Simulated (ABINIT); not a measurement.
# Beyond one shot: AgCl (Fm-3m), part 2 of 3

How far does self-consistency move the gap of AgCl (Fm-3m)?

ABINIT 10.8.3; PBE and many-body steps on it, plane waves. Known limits of the many-body steps: not at the basis limit; d shell near the gap, gap tends to lie low; no spin-orbit coupling; coarse k mesh.

So far. Step 4 (G0W0): The gap on the mesh goes from 0.91 eV to 2.09 eV, a correction of +1.18 eV. Step 5 (QSGW, cycle 1): Against G0W0 in ABINIT (4×4×4 mesh, 82 bands, screening to 136.1 eV, Godby-Needs plasmon pole), the gap moves by +0.276 eV.

**6. Screening, 4×4×4 mesh, 82 bands, screening to 136.1 eV**

This step: RPA screening on PBE, plane waves, norm-conserving pseudopotentials.

Input file run.abi:

```
acell 3*1.0 Angstrom
rprim 
  0.000000000000 2.772662996800 2.772662996800
  2.772662996800 0.000000000000 2.772662996800
  2.772662996800 2.772662996800 0.000000000000
ntypat 2
znucl 47 17
natom 2
typat 1 2
xred 
  0.000000000000 0.000000000000 0.000000000000
  0.500000000000 0.500000000000 0.500000000000
pp_dirpath "pseudos"
pseudos "Ag.upf, Cl.upf"
ecut 37
ngkpt 4 4 4
nshiftk 1
shiftk 0 0 0
kptopt 1
chksymbreak 0
istwfk *1
occopt 1
irdwfk 1
optdriver 3
nband 82
ecuteps 5
inclvkb 2
awtr 1
symchi 1
gwcalctyp 28
mbpt_sciss 1.762 eV
nqptdm 1
qptdm 
  0 0 0
indata_prefix "in"
outdata_prefix "out"
tmpdata_prefix "tmp"
```

The run is started by

```bash
OMP_NUM_THREADS=1 mpirun -n 4 abinit run.abi > log
```

What it wrote:

```text
.Version 10.8.3 of ABINIT. v10.8.2 released Aug 2026.

 Symmetries : space group Fm -3 m (#225); Bravais cF (face-center cubic)
[... echo of the input left out ...]
== DATASET  1 ==================================================================
-   mpi_nproc: 4, omp_nthreads: 1 (-1 if OMP is not activated)

--- !DatasetInfo
iteration_state: {dtset: 1, }
dimensions: {natom: 2, nkpt: 8, mband: 82, nsppol: 1, nspinor: 1, nspden: 1, mpw: 3119, }
cutoff_energies: {ecut:  37.0, pawecutdg:  -1.0, }
electrons: {nelect:   2.60000000E+01, charge:   0.00000000E+00, occopt:   1.00000000E+00, tsmear:   1.00000000E-02, }

 SCREENING: Calculation of the susceptibility and dielectric matrices

 Based on a program developped by R.W. Godby, V. Olevano, G. Onida, and L. Reining.
 Incorporated in ABINIT by V. Olevano, G.-M. Rignanese, and M. Torrent.
.Using double precision arithmetic ; gwpc =  8

[... cell and pseudopotentials left out ...]
--------------------------------------------------------------------------------

 ==== K-mesh for the wavefunctions ====
 Number of points in the irreducible wedge :     8
[... list of points left out ...]
 Together with 48 symmetry operations and time-reversal symmetry
 yields    64 points in the full Brillouin Zone.

 ==== Q-mesh for the screening function ====
 Number of points in the irreducible wedge :     8
[... list of points left out ...]
 Together with 48 symmetry operations and time-reversal symmetry
 yields    64 points in the full Brillouin Zone.

 setmesh: FFT mesh size selected  =    27x   27x   27
          total number of points  =        19683

 vcoul_init : cutoff-mode = AUXILIARY_FUNCTION
 q-points for optical limit:   1
     1)      0.000010    0.000020    0.000030

 Dielectric matrix will be calculated only for some
 selected q points provided by the user through the input variables
 nqptdm and qptdm

- screening: taking advantage of time-reversal symmetry
- Maximum band index for partially occupied states nbvw = 13
- Remaining bands to be divided among processors   nbcw = 69
- Number of bands treated by each node ~17

 rdqps: reading QP wavefunctions of the previous step
        looking for file in_QPS
 file not found, 1st iteration initialized with KS eigenelements

 screening : performing a first self-consistency
 update of the energies in W by a scissor operator
 applying a scissor operator of [eV] :   1.762

 Number of electrons calculated from density =   26.0000; Expected =   26.0000
 average of density, n =  0.090376
 r_s =    1.3824
 omega_plasma =   28.9990 [eV]

 calculating chi0 at frequencies [eV] :
  1    0.000000E+00    0.000000E+00
  2    0.000000E+00    2.899902E+01

--------------------------------------------------------------------------------
  q-point number  1        q = ( 0.000000, 0.000000, 0.000000) [r.l.u.]
--------------------------------------------------------------------------------
[... chi0 elements left out ...]
 For q-point:  0.000010 0.000020 0.000030
  dielectric constant =   4.3444
  dielectric constant without local fields =   4.7033

  Average fulfillment of the sum rule on Im[epsilon] for q-point    1 :     60.52  [%]
[... wings left out ...]
== END DATASET(S) ==============================================================
================================================================================

 -outvars: echo values of variables after computation  --------
           etotal      0.0000000000E+00
            nband          82
             nkpt           8
          spgroup         225
 [... the other variables as echoed above ...]

 Calculation completed.
```

Elapsed: 4.2 s, on 4 MPI ranks of Arm Neoverse V2, shared host; peak memory 0.54 GiB.

This step gave:

```yaml
eps_infinity_with_local_fields_on_this_mesh_along_the_program_s_q_direction: 4.344
the_same_without_local_fields: 4.703
plasma_frequency: 29.00 eV
plane_waves_in_the_screening_matrix: 169
```

This screening uses the functional's bands under a rigid shift, the mean opening of the cycle before.

**7. Screening, 4×4×4 mesh, 82 bands, screening to 136.1 eV**

This step: RPA screening on PBE from quasiparticle energies and orbitals, plane waves, norm-conserving pseudopotentials.

run.abi, as its differences from that of step 6:

```diff
@@ -29,7 +29,13 @@
 symchi 1
+irdqps 1
 gwcalctyp 28
-mbpt_sciss 1.762 eV
-nqptdm 1
+nqptdm 7
 qptdm 
-  0 0 0
+  0.2500000000 0.0000000000 0.0000000000
+  0.5000000000 0.0000000000 0.0000000000
+  0.2500000000 0.2500000000 0.0000000000
+  0.5000000000 0.2500000000 0.0000000000
+  -0.2500000000 0.2500000000 0.0000000000
+  0.5000000000 0.5000000000 0.0000000000
+  -0.2500000000 0.5000000000 0.2500000000
 indata_prefix "in"
```

Input file mrgscr.stdin:

```
2
merged
q0_SCR
out_SCR
1
```

The run is started by

```bash
OMP_NUM_THREADS=1 mpirun -n 4 abinit run.abi > log; mrgscr < mrgscr.stdin
```

What it wrote:

```text
.Version 10.8.3 of ABINIT. v10.8.2 released Aug 2026.

 Symmetries : space group Fm -3 m (#225); Bravais cF (face-center cubic)
[... echo of the input left out ...]
== DATASET  1 ==================================================================
-   mpi_nproc: 4, omp_nthreads: 1 (-1 if OMP is not activated)

--- !DatasetInfo
iteration_state: {dtset: 1, }
dimensions: {natom: 2, nkpt: 8, mband: 82, nsppol: 1, nspinor: 1, nspden: 1, mpw: 3119, }
cutoff_energies: {ecut:  37.0, pawecutdg:  -1.0, }
[...]
q-point number  1        q = ( 0.250000, 0.000000, 0.000000) [r.l.u.]
--------------------------------------------------------------------------------
[... chi0 elements left out ...]
  Average fulfillment of the sum rule on Im[epsilon] for q-point    2 :     78.50  [%]

--------------------------------------------------------------------------------
  q-point number  2        q = ( 0.500000, 0.000000, 0.000000) [r.l.u.]
--------------------------------------------------------------------------------
[... chi0 elements left out ...]
  Average fulfillment of the sum rule on Im[epsilon] for q-point    3 :     70.82  [%]

 [... 5 further q-points ...]
```

It took 13 s on 4 MPI ranks; peak memory 0.63 GiB.

Numbers from this step:

| Item | Value |
| --- | --- |
| plasma frequency | 29.00 eV |
| plane waves in the screening matrix | 169 |

This screening reads the quasiparticle levels of the cycle before.

**8. QSGW, cycle 2**

The corrected levels of the last cycle go back in.

This step: QSGW on PBE, plane waves, norm-conserving pseudopotentials.

run.abi, as its differences from that of step 7:

```diff
@@ -23,12 +23,10 @@
 irdwfk 1
-optdriver 3
+optdriver 4
 nband 82
-ecuteps 5
-inclvkb 2
-awtr 1
-symchi 1
-irdqps 1
 gwcalctyp 28
-nqptdm 7
-qptdm 
+ecutsigx 37
+symsigma 0
+nkptgw 8
+kptgw 
+  0.0000000000 0.0000000000 0.0000000000
   0.2500000000 0.0000000000 0.0000000000
@@ -40,2 +38,16 @@
   -0.2500000000 0.5000000000 0.2500000000
+bdgw 
+  6 21
+  6 21
+  6 21
+  6 21
+  6 21
+  6 21
+  6 21
+  6 21
+ecuteps 5
+irdscr 1
+ppmodel 1
+irdqps 1
+rhoqpmix 0.3
 indata_prefix "in"
```

The run is started by

```bash
OMP_NUM_THREADS=1 mpirun -n 4 abinit run.abi > log
```

What it wrote:

```text
.Version 10.8.3 of ABINIT. v10.8.2 released Aug 2026.

 Symmetries : space group Fm -3 m (#225); Bravais cF (face-center cubic)
[... echo of the input left out ...]
== DATASET  1 ==================================================================
-   mpi_nproc: 4, omp_nthreads: 1 (-1 if OMP is not activated)

--- !DatasetInfo
iteration_state: {dtset: 1, }
dimensions: {natom: 2, nkpt: 8, mband: 82, nsppol: 1, nspinor: 1, nspden: 1, mpw: 3119, }
cutoff_energies: {ecut:  37.0, pawecutdg:  -1.0, }
[...]
.  kptgw no:  3; Maximum DeltaE = (   0.271  -0.003) for band index:  5
[...]
.  kptgw no:  7; Maximum DeltaE = (  -0.153   0.000) for band index:  8
.  kptgw no:  8; Maximum DeltaE = (  -0.189   0.001) for band index:  7

== END DATASET(S) ==============================================================
================================================================================

 -outvars: echo values of variables after computation  --------
           etotal      0.0000000000E+00
            nband          82
             nkpt           8
          spgroup         225
 [... the other variables as echoed above ...]

 Calculation completed.
```

Run time: 2 min. Hardware: 4 MPI ranks; peak memory 1.5 GiB; 7.8 min of CPU time.

Numbers from this step:

| Quantity | Value |
| --- | --- |
| quasiparticle gap on the mesh | 2.747 eV |
| gap of the density functional on the mesh | 0.9128 eV |
| k of the valence top | 0.5, 0, 0 |
| k of the conduction bottom | 0, 0, 0 |
| least direct quasiparticle gap on the computed points | 5.236 eV |

Against the cycle before, the gap moves by +0.381 eV.

**9. Screening, 4×4×4 mesh, 82 bands, screening to 136.1 eV**

This step: RPA screening on PBE, plane waves, norm-conserving pseudopotentials.

Input file run.abi:

```
acell 3*1.0 Angstrom
rprim 
  0.000000000000 2.772662996800 2.772662996800
  2.772662996800 0.000000000000 2.772662996800
  2.772662996800 2.772662996800 0.000000000000
ntypat 2
znucl 47 17
natom 2
typat 1 2
xred 
  0.000000000000 0.000000000000 0.000000000000
  0.500000000000 0.500000000000 0.500000000000
pp_dirpath "pseudos"
pseudos "Ag.upf, Cl.upf"
ecut 37
ngkpt 4 4 4
nshiftk 1
shiftk 0 0 0
kptopt 1
chksymbreak 0
istwfk *1
occopt 1
irdwfk 1
optdriver 3
nband 82
ecuteps 5
inclvkb 2
awtr 1
symchi 1
gwcalctyp 28
mbpt_sciss 2.149 eV
nqptdm 1
qptdm 
  0 0 0
indata_prefix "in"
outdata_prefix "out"
tmpdata_prefix "tmp"
```

What it wrote:

```text
.Version 10.8.3 of ABINIT. v10.8.2 released Aug 2026.

 Symmetries : space group Fm -3 m (#225); Bravais cF (face-center cubic)
[... echo of the input left out ...]
== DATASET  1 ==================================================================
-   mpi_nproc: 4, omp_nthreads: 1 (-1 if OMP is not activated)

--- !DatasetInfo
iteration_state: {dtset: 1, }
dimensions: {natom: 2, nkpt: 8, mband: 82, nsppol: 1, nspinor: 1, nspden: 1, mpw: 3119, }
cutoff_energies: {ecut:  37.0, pawecutdg:  -1.0, }
[...]
[... chi0 elements left out ...]
 For q-point:  0.000010 0.000020 0.000030
  dielectric constant =   4.1987
  dielectric constant without local fields =   4.5424

  Average fulfillment of the sum rule on Im[epsilon] for q-point    1 :     61.12  [%]
[... wings left out ...]
== END DATASET(S) ==============================================================
================================================================================

 -outvars: echo values of variables after computation  --------
           etotal      0.0000000000E+00
            nband          82
             nkpt           8
          spgroup         225
 [... the other variables as echoed above ...]

 Calculation completed.
```

Elapsed: 4.3 s, on 4 MPI ranks; peak memory 0.54 GiB.

Numbers from this step:

```
ε∞ with local fields, on this mesh, along the program's q direction : 4.199
the same without local fields                                       : 4.542
plasma frequency                                                    : 29.00 eV
plane waves in the screening matrix                                 : 169
```

This screening uses the functional's bands under a rigid shift, the mean opening of the cycle before.

**10. Screening, 4×4×4 mesh, 82 bands, screening to 136.1 eV**

This step: RPA screening on PBE from quasiparticle energies and orbitals, plane waves, norm-conserving pseudopotentials.

run.abi, as its differences from that of step 9:

```diff
@@ -29,7 +29,13 @@
 symchi 1
+irdqps 1
 gwcalctyp 28
-mbpt_sciss 2.149 eV
-nqptdm 1
+nqptdm 7
 qptdm 
-  0 0 0
+  0.2500000000 0.0000000000 0.0000000000
+  0.5000000000 0.0000000000 0.0000000000
+  0.2500000000 0.2500000000 0.0000000000
+  0.5000000000 0.2500000000 0.0000000000
+  -0.2500000000 0.2500000000 0.0000000000
+  0.5000000000 0.5000000000 0.0000000000
+  -0.2500000000 0.5000000000 0.2500000000
 indata_prefix "in"
```

mrgscr.stdin is that of step 7.

The run is started by

```bash
OMP_NUM_THREADS=1 mpirun -n 4 abinit run.abi > log; mrgscr < mrgscr.stdin
```

What it wrote:

```text
.Version 10.8.3 of ABINIT. v10.8.2 released Aug 2026.

 Symmetries : space group Fm -3 m (#225); Bravais cF (face-center cubic)
[... echo of the input left out ...]
== DATASET  1 ==================================================================
-   mpi_nproc: 4, omp_nthreads: 1 (-1 if OMP is not activated)

--- !DatasetInfo
iteration_state: {dtset: 1, }
dimensions: {natom: 2, nkpt: 8, mband: 82, nsppol: 1, nspinor: 1, nspden: 1, mpw: 3119, }
cutoff_energies: {ecut:  37.0, pawecutdg:  -1.0, }
[...]
q-point number  1        q = ( 0.250000, 0.000000, 0.000000) [r.l.u.]
--------------------------------------------------------------------------------
[... chi0 elements left out ...]
  Average fulfillment of the sum rule on Im[epsilon] for q-point    2 :     79.21  [%]

--------------------------------------------------------------------------------
  q-point number  2        q = ( 0.500000, 0.000000, 0.000000) [r.l.u.]
--------------------------------------------------------------------------------
[... chi0 elements left out ...]
  Average fulfillment of the sum rule on Im[epsilon] for q-point    3 :     71.35  [%]

 [... 5 further q-points ...]
```

The job ended after 13 s (4 MPI ranks; peak memory 0.64 GiB).

This step gave:

- plasma frequency: 29.00 eV
- plane waves in the screening matrix: 169

This screening reads the quasiparticle levels of the cycle before.

**11. QSGW, cycle 3**

This step: QSGW on PBE, plane waves, norm-conserving pseudopotentials.

run.abi, as its differences from that of step 10:

```diff
@@ -23,12 +23,10 @@
 irdwfk 1
-optdriver 3
+optdriver 4
 nband 82
-ecuteps 5
-inclvkb 2
-awtr 1
-symchi 1
-irdqps 1
 gwcalctyp 28
-nqptdm 7
-qptdm 
+ecutsigx 37
+symsigma 0
+nkptgw 8
+kptgw 
+  0.0000000000 0.0000000000 0.0000000000
   0.2500000000 0.0000000000 0.0000000000
@@ -40,2 +38,16 @@
   -0.2500000000 0.5000000000 0.2500000000
+bdgw 
+  6 21
+  6 21
+  6 21
+  6 21
+  6 21
+  6 21
+  6 21
+  6 21
+ecuteps 5
+irdscr 1
+ppmodel 1
+irdqps 1
+rhoqpmix 0.3
 indata_prefix "in"
```

The run is started by

```bash
OMP_NUM_THREADS=1 mpirun -n 4 abinit run.abi > log
```

What it wrote:

```text
.Version 10.8.3 of ABINIT. v10.8.2 released Aug 2026.

 Symmetries : space group Fm -3 m (#225); Bravais cF (face-center cubic)
[... echo of the input left out ...]
== DATASET  1 ==================================================================
-   mpi_nproc: 4, omp_nthreads: 1 (-1 if OMP is not activated)

--- !DatasetInfo
iteration_state: {dtset: 1, }
dimensions: {natom: 2, nkpt: 8, mband: 82, nsppol: 1, nspinor: 1, nspden: 1, mpw: 3119, }
cutoff_energies: {ecut:  37.0, pawecutdg:  -1.0, }
[...]
.  kptgw no:  3; Maximum DeltaE = (   0.066   0.000) for band index:  4
[...]
.  kptgw no:  7; Maximum DeltaE = (  -0.031   0.000) for band index:  7
.  kptgw no:  8; Maximum DeltaE = (   0.075  -0.002) for band index:  5

== END DATASET(S) ==============================================================
================================================================================

 -outvars: echo values of variables after computation  --------
           etotal      0.0000000000E+00
            nband          82
             nkpt           8
          spgroup         225
 [... the other variables as echoed above ...]

 Calculation completed.
```

It took 2 min on 4 MPI ranks; peak memory 1.5 GiB; 7.9 min of CPU time.

This step gave:

| Quantity | Value |
| --- | --- |
| quasiparticle gap on the mesh | 2.905 eV |
| gap of the density functional on the mesh | 0.9128 eV |
| k of the valence top | 0.5, 0, 0 |
| k of the conduction bottom | 0, 0, 0 |
| least direct quasiparticle gap on the computed points | 5.338 eV |

Against the cycle before, the gap moves by +0.158 eV.

**12. Screening, 4×4×4 mesh, 82 bands, screening to 136.1 eV**

This step: RPA screening on PBE, plane waves, norm-conserving pseudopotentials.

Input file run.abi:

```
acell 3*1.0 Angstrom
rprim 
  0.000000000000 2.772662996800 2.772662996800
  2.772662996800 0.000000000000 2.772662996800
  2.772662996800 2.772662996800 0.000000000000
ntypat 2
znucl 47 17
natom 2
typat 1 2
xred 
  0.000000000000 0.000000000000 0.000000000000
  0.500000000000 0.500000000000 0.500000000000
pp_dirpath "pseudos"
pseudos "Ag.upf, Cl.upf"
ecut 37
ngkpt 4 4 4
nshiftk 1
shiftk 0 0 0
kptopt 1
chksymbreak 0
istwfk *1
occopt 1
irdwfk 1
optdriver 3
nband 82
ecuteps 5
inclvkb 2
awtr 1
symchi 1
gwcalctyp 28
mbpt_sciss 2.304 eV
nqptdm 1
qptdm 
  0 0 0
indata_prefix "in"
outdata_prefix "out"
tmpdata_prefix "tmp"
```

What it wrote:

```text
.Version 10.8.3 of ABINIT. v10.8.2 released Aug 2026.

 Symmetries : space group Fm -3 m (#225); Bravais cF (face-center cubic)
[... echo of the input left out ...]
== DATASET  1 ==================================================================
-   mpi_nproc: 4, omp_nthreads: 1 (-1 if OMP is not activated)

--- !DatasetInfo
iteration_state: {dtset: 1, }
dimensions: {natom: 2, nkpt: 8, mband: 82, nsppol: 1, nspinor: 1, nspden: 1, mpw: 3119, }
cutoff_energies: {ecut:  37.0, pawecutdg:  -1.0, }
[...]
[... chi0 elements left out ...]
 For q-point:  0.000010 0.000020 0.000030
  dielectric constant =   4.1444
  dielectric constant without local fields =   4.4823

  Average fulfillment of the sum rule on Im[epsilon] for q-point    1 :     61.37  [%]
[... wings left out ...]
== END DATASET(S) ==============================================================
================================================================================

 -outvars: echo values of variables after computation  --------
           etotal      0.0000000000E+00
            nband          82
             nkpt           8
          spgroup         225
 [... the other variables as echoed above ...]

 Calculation completed.
```

The job ended after 4.2 s (4 MPI ranks; peak memory 0.54 GiB).

This step gave:

* ε∞ with local fields, on this mesh, along the program's q direction: 4.144
* the same without local fields: 4.482
* plasma frequency: 29.00 eV
* plane waves in the screening matrix: 169

This screening uses the functional's bands under a rigid shift, the mean opening of the cycle before.

**13. Screening, 4×4×4 mesh, 82 bands, screening to 136.1 eV**

This step: RPA screening on PBE from quasiparticle energies and orbitals, plane waves, norm-conserving pseudopotentials.

run.abi, as its differences from that of step 12:

```diff
@@ -29,7 +29,13 @@
 symchi 1
+irdqps 1
 gwcalctyp 28
-mbpt_sciss 2.304 eV
-nqptdm 1
+nqptdm 7
 qptdm 
-  0 0 0
+  0.2500000000 0.0000000000 0.0000000000
+  0.5000000000 0.0000000000 0.0000000000
+  0.2500000000 0.2500000000 0.0000000000
+  0.5000000000 0.2500000000 0.0000000000
+  -0.2500000000 0.2500000000 0.0000000000
+  0.5000000000 0.5000000000 0.0000000000
+  -0.2500000000 0.5000000000 0.2500000000
 indata_prefix "in"
```

mrgscr.stdin is that of step 10.

The run is started by

```bash
OMP_NUM_THREADS=1 mpirun -n 4 abinit run.abi > log; mrgscr < mrgscr.stdin
```

What it wrote:

```text
.Version 10.8.3 of ABINIT. v10.8.2 released Aug 2026.

 Symmetries : space group Fm -3 m (#225); Bravais cF (face-center cubic)
[... echo of the input left out ...]
== DATASET  1 ==================================================================
-   mpi_nproc: 4, omp_nthreads: 1 (-1 if OMP is not activated)

--- !DatasetInfo
iteration_state: {dtset: 1, }
dimensions: {natom: 2, nkpt: 8, mband: 82, nsppol: 1, nspinor: 1, nspden: 1, mpw: 3119, }
cutoff_energies: {ecut:  37.0, pawecutdg:  -1.0, }
[...]
q-point number  1        q = ( 0.250000, 0.000000, 0.000000) [r.l.u.]
--------------------------------------------------------------------------------
[... chi0 elements left out ...]
  Average fulfillment of the sum rule on Im[epsilon] for q-point    2 :     79.45  [%]

--------------------------------------------------------------------------------
  q-point number  2        q = ( 0.500000, 0.000000, 0.000000) [r.l.u.]
--------------------------------------------------------------------------------
[... chi0 elements left out ...]
  Average fulfillment of the sum rule on Im[epsilon] for q-point    3 :     71.52  [%]

 [... 5 further q-points ...]
```

It took 13 s on 4 MPI ranks; peak memory 0.64 GiB.

This step gave:

- plasma frequency: 29.00 eV
- plane waves in the screening matrix: 169

This screening reads the quasiparticle levels of the cycle before.

[end of part 2 of 3]

[Paths, hosts, dates, memory and timing lines, banners, echoed tables and standing remarks are left out of the program output.]

[Logs are printed without paths, hosts, clocks, repeated set-up lines and the standing remarks that a program may print on its own settings, such as how far it seeks lower states.]

[Runs of the session that timed out or met a known fault of the program may be left out.]

[Hosts, paths, dates, database ids (printed as entryN), source tags and the programs' standing remarks are cut or masked in the printed files.]

[G0W0 gaps are taken among the corrected bands and points alone; a level outside them can change the order at an edge.]

[Where the unnamed code stands beside ABINIT at settings called matched, ABINIT's density can come from a denser mesh and the files from another edition; pairs whose starting gaps differed by over 0.03 eV were left out, so agreement reads better than it is.]
